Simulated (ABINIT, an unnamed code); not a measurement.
# Quasiparticle gap of Sr3SbN (Pm-3m) in ABINIT, part 3 of 3

Wanted: ground state, empty states, screening and self-energy for Sr3SbN (Pm-3m).

ABINIT 10.8.3; LDA and many-body steps on it, plane waves. Known limits of the many-body steps: not at the basis limit; model gap, bands may invert with spin-orbit coupling; screening runs away on this mesh; no spin-orbit coupling; coarse k mesh.

So far. Step 4 (Empty states on the mesh, 2×2×2 mesh, 491 bands): On this mesh the gap is 0.250 eV. Step 5 (Screening, 2×2×2 mesh, 447 bands, screening to 217.7 eV): Local fields lower ε∞ by 13 %. The value itself is an artefact of the mesh, where one narrow direct gap carries too much weight.

### Step 6. Self-energy, 2×2×2 mesh, 447 bands, screening to 217.7 eV

The self-energy is evaluated for the states that the input lists, and the levels follow from it, in one-shot runs by the linearised quasiparticle equation.

This step: G0W0 on LDA, plane waves, norm-conserving pseudopotentials.

File run.abi:

```
acell 3*1.0 Angstrom
rprim 
  5.194965140000 0.000000000000 0.000000000000
  0.000000000000 5.194965140000 0.000000000000
  0.000000000000 0.000000000000 5.194965140000
ntypat 3
znucl 38 51 7
natom 5
typat 1 1 1 2 3
xred 
  0.000000000000 0.500000000000 0.500000000000
  0.500000000000 0.500000000000 0.000000000000
  0.500000000000 0.000000000000 0.500000000000
  0.000000000000 0.000000000000 0.000000000000
  0.500000000000 0.500000000000 0.500000000000
pp_dirpath "pseudos"
pseudos "Sr.upf, Sb.upf, N.upf"
ecut 40
ngkpt 2 2 2
nshiftk 1
shiftk 0 0 0
kptopt 1
chksymbreak 0
istwfk *1
occopt 1
irdwfk 1
optdriver 4
nband 447
gwcalctyp 0
ecutsigx 40
symsigma 1
nkptgw 1
kptgw 
  0.0000000000 0.0000000000 0.0000000000
bdgw 
  27 31
ecuteps 8
irdscr 1
ppmodel 1
indata_prefix "in"
outdata_prefix "out"
tmpdata_prefix "tmp"
```

Started as:

```sh
$ OMP_NUM_THREADS=1 mpirun -n 4 abinit run.abi > log
```

Numbers of over 12 decimals in the logs are rounded to 6 here.

Log:

```text
.Version 10.8.3 of ABINIT. v10.8.2 released Aug 2026.

 Symmetries : space group Pm -3 m (#221); Bravais cP (primitive cubic)
[... echo of the input left out ...]
== DATASET  1 ==================================================================
-   mpi_nproc: 4, omp_nthreads: 1 (-1 if OMP is not activated)

--- !DatasetInfo
iteration_state: {dtset: 1, }
dimensions: {natom: 5, nkpt: 4, mband: 447, nsppol: 1, nspinor: 1, nspden: 1, mpw: 11536, }
cutoff_energies: {ecut:  40.0, pawecutdg:  -1.0, }
electrons: {nelect:   5.80000000E+01, charge:   0.00000000E+00, occopt:   1.00000000E+00, tsmear:   1.00000000E-02, }

 SIGMA: Calculation of the GW corrections

 Based on a program developped by R.W. Godby, V. Olevano, G. Onida, and L. Reining.
 Incorporated in ABINIT by V. Olevano, G.-M. Rignanese, and M. Torrent.
.Using double precision arithmetic ; gwpc =  8

[... cell and pseudopotentials left out ...]
--------------------------------------------------------------------------------

 ==== K-mesh for the wavefunctions ====
 Number of points in the irreducible wedge :     4
[... list of points left out ...]
 Together with 48 symmetry operations and time-reversal symmetry
 yields     8 points in the full Brillouin Zone.

 ==== Q-mesh for screening function ====
 Number of points in the irreducible wedge :     4
[... list of points left out ...]
 Together with 48 symmetry operations and time-reversal symmetry
 yields     8 points in the full Brillouin Zone.

 vcoul_init : cutoff-mode = AUXILIARY_FUNCTION
 q-points for optical limit:   1
     1)      0.000010    0.000020    0.000030
 setmesh: FFT mesh size selected  =    60x   60x   60
          total number of points  =       216000

 Number of electrons calculated from density =   58.0000; Expected =   58.0000
 average of density, n =  0.061303
 r_s =    1.5733
 omega_plasma =   23.8835 [eV]

 === KS Band Gaps ===
  >>>> For spin  1
   Minimum direct gap =   0.2503 [eV], located at k-point      :   0.0000  0.0000  0.0000
   Fundamental gap    =   0.2503 [eV], Top of valence bands at :   0.0000  0.0000  0.0000
                                       Bottom of conduction at :   0.0000  0.0000  0.0000
 SIGMA fundamental parameters:
 PLASMON POLE MODEL  1
 number of plane-waves for SigmaX                11459
 number of plane-waves for SigmaC and W           1021
 number of plane-waves for wavefunctions         11459
 number of bands                                   447
 number of independent spin polarizations            1
 number of spinorial components                      1
 number of k-points in IBZ                           4
 number of q-points in IBZ                           4
 number of symmetry operations                      48
 number of k-points in BZ                            8
 number of q-points in BZ                            8
 number of frequencies for dSigma/dE                 9
 frequency step for dSigma/dE [eV]                0.25
 number of omega for Sigma on real axis              0
 max omega for Sigma on real axis  [eV]           0.00
 zcut for avoiding poles [eV]                     0.10

 EPSILON^-1 parameters (SCR file):
 dimension of the eps^-1 matrix on file           1021
 dimension of the eps^-1 matrix used              1021
 number of plane-waves for wavefunctions         11459
 number of bands                                   447
 number of q-points in IBZ                           4
 number of frequencies                               2
 number of real frequencies                          1
 number of imag frequencies                          1

 matrix elements of self-energy operator (all in [eV])

 Perturbative Calculation

--- !SelfEnergy_ee
iteration_state: {dtset: 1, }
kpoint     : [   0.000,    0.000,    0.000, ]
spin       : 1
KS_gap     :    0.250
QP_gap     :    0.594
Delta_QP_KS:    0.344
data: !SigmaeeData |
     Band     E0 <VxcDFT>   SigX SigC(E0)      Z dSigC/dE  Sig(E)    E-E0       E
       27   6.668 -14.898 -17.593   2.638   0.744  -0.344 -14.940  -0.042   6.626
       28   6.668 -14.898 -17.593   2.638   0.744  -0.344 -14.940  -0.042   6.626
       29   6.668 -14.898 -17.593   2.638   0.744  -0.344 -14.940  -0.042   6.626
       30   6.918  -8.573  -4.116  -4.080   0.803  -0.246  -8.270   0.302   7.220
       31   6.918  -8.573  -4.116  -4.080   0.803  -0.246  -8.270   0.302   7.220

== END DATASET(S) ==============================================================
================================================================================

 -outvars: echo values of variables after computation  --------
           etotal      0.0000000000E+00
            nband         447
             nkpt           4
          spgroup         221
 [... the other variables as echoed above ...]

 Calculation completed.
```

This step gave:

```yaml
g0w0_gap_on_the_points_computed: 0.5940 eV
starting_gap_on_the_mesh: 0.2503 eV
k_of_the_valence_top: 0, 0, 0
k_of_the_conduction_bottom: 0, 0, 0
z_at_the_valence_top: 0.744
z_at_the_conduction_bottom: 0.803
least_direct_g0w0_gap_on_the_computed_points: 0.5940 eV
```

The gap on the mesh goes from 0.25 eV to 0.59 eV, a correction of +0.34 eV.

Limits: finite bands, cutoff and mesh; model gap, bands may invert with spin-orbit coupling; no spin-orbit coupling; coarse k mesh. v1 is the top filled band, c1 the lowest empty one. Levels before and after the correction, in eV, zero at the valence-band top of each column:

```csv
,conduction bottom,valence top
Kohn-Sham,0.25,0.00
G0W0,0.59,0.00
```

|  | level | energy (eV) |
| --- | --- | --- |
| Kohn-Sham | Γ v3-v1 | 0.000 |
| Kohn-Sham | Γ c1-c2 | 0.250 |
| G0W0 | Γ v3-v1 | 0.000 |
| G0W0 | Γ c1-c2 | 0.594 |

### Step 8. Summary of results

```
LDA gap              : 0.25 eV, direct
G0W0 gap on the mesh : 0.59 eV
GW settings          : 2×2×2 mesh, 447 bands, screening to 217.7 eV, Godby-Needs plasmon pole
known limits         : not at the basis limit; model gap, bands may invert with spin-orbit coupling; screening runs away on this mesh; no spin-orbit coupling; coarse k mesh
```

**Reading.** G0W0 moves the gap on the mesh from 0.25 eV to 0.59 eV (+0.34 eV), with Z of 0.74 and 0.80 at the edges. Local fields lower the RPA ε∞ on this mesh from 215.30 to 186.73; a Γ-centred mesh this coarse tends to raise both, most where the direct gap is narrow, while a short band sum lowers them. Only 1 of the mesh's irreducible points was corrected, so a valley elsewhere could overtake. The dearest step here is «empty states on the mesh». Bands and cutoff are finite, so the gap is not at the basis limit. The miss can reach some tenths of an eV and take either sign; the mesh is an error of its own. In the G0W0 run levels were corrected at 1 k point alone, so a gap called «on the mesh» is the least over those, and an edge elsewhere would be missed. The 2×2×2 mesh is coarse for this cell, which bears on the long-range parts of exchange and screening. With atoms this heavy and so narrow a gap, spin-orbit coupling can invert the bands. These scalar-relativistic gaps are then model values, not to be set against experiment, and a spin-orbit change taken from DFT can't simply be added. On this mesh the RPA ε∞ passes 90, more than nearly any semiconductor shows; a coarse mesh does this where one point with a narrow direct gap carries much weight. The screening is then too strong, and the G0W0 gap should not be taken as the material's.

[Paths, hosts, dates, memory and timing lines, banners, echoed tables and standing remarks are left out of the program output.]

[Logs are printed without paths, hosts, clocks, repeated set-up lines and the standing remarks that a program may print on its own settings, such as how far it seeks lower states.]

[Runs of the session that timed out or met a known fault of the program may be left out.]

[Hosts, paths, dates, database ids (printed as entryN), source tags and the programs' standing remarks are cut or masked in the printed files.]

[G0W0 gaps are taken among the corrected bands and points alone; a level outside them can change the order at an edge.]

[Where the unnamed code stands beside ABINIT at settings called matched, ABINIT's density can come from a denser mesh and the files from another edition; pairs whose starting gaps differed by over 0.03 eV were left out, so agreement reads better than it is.]
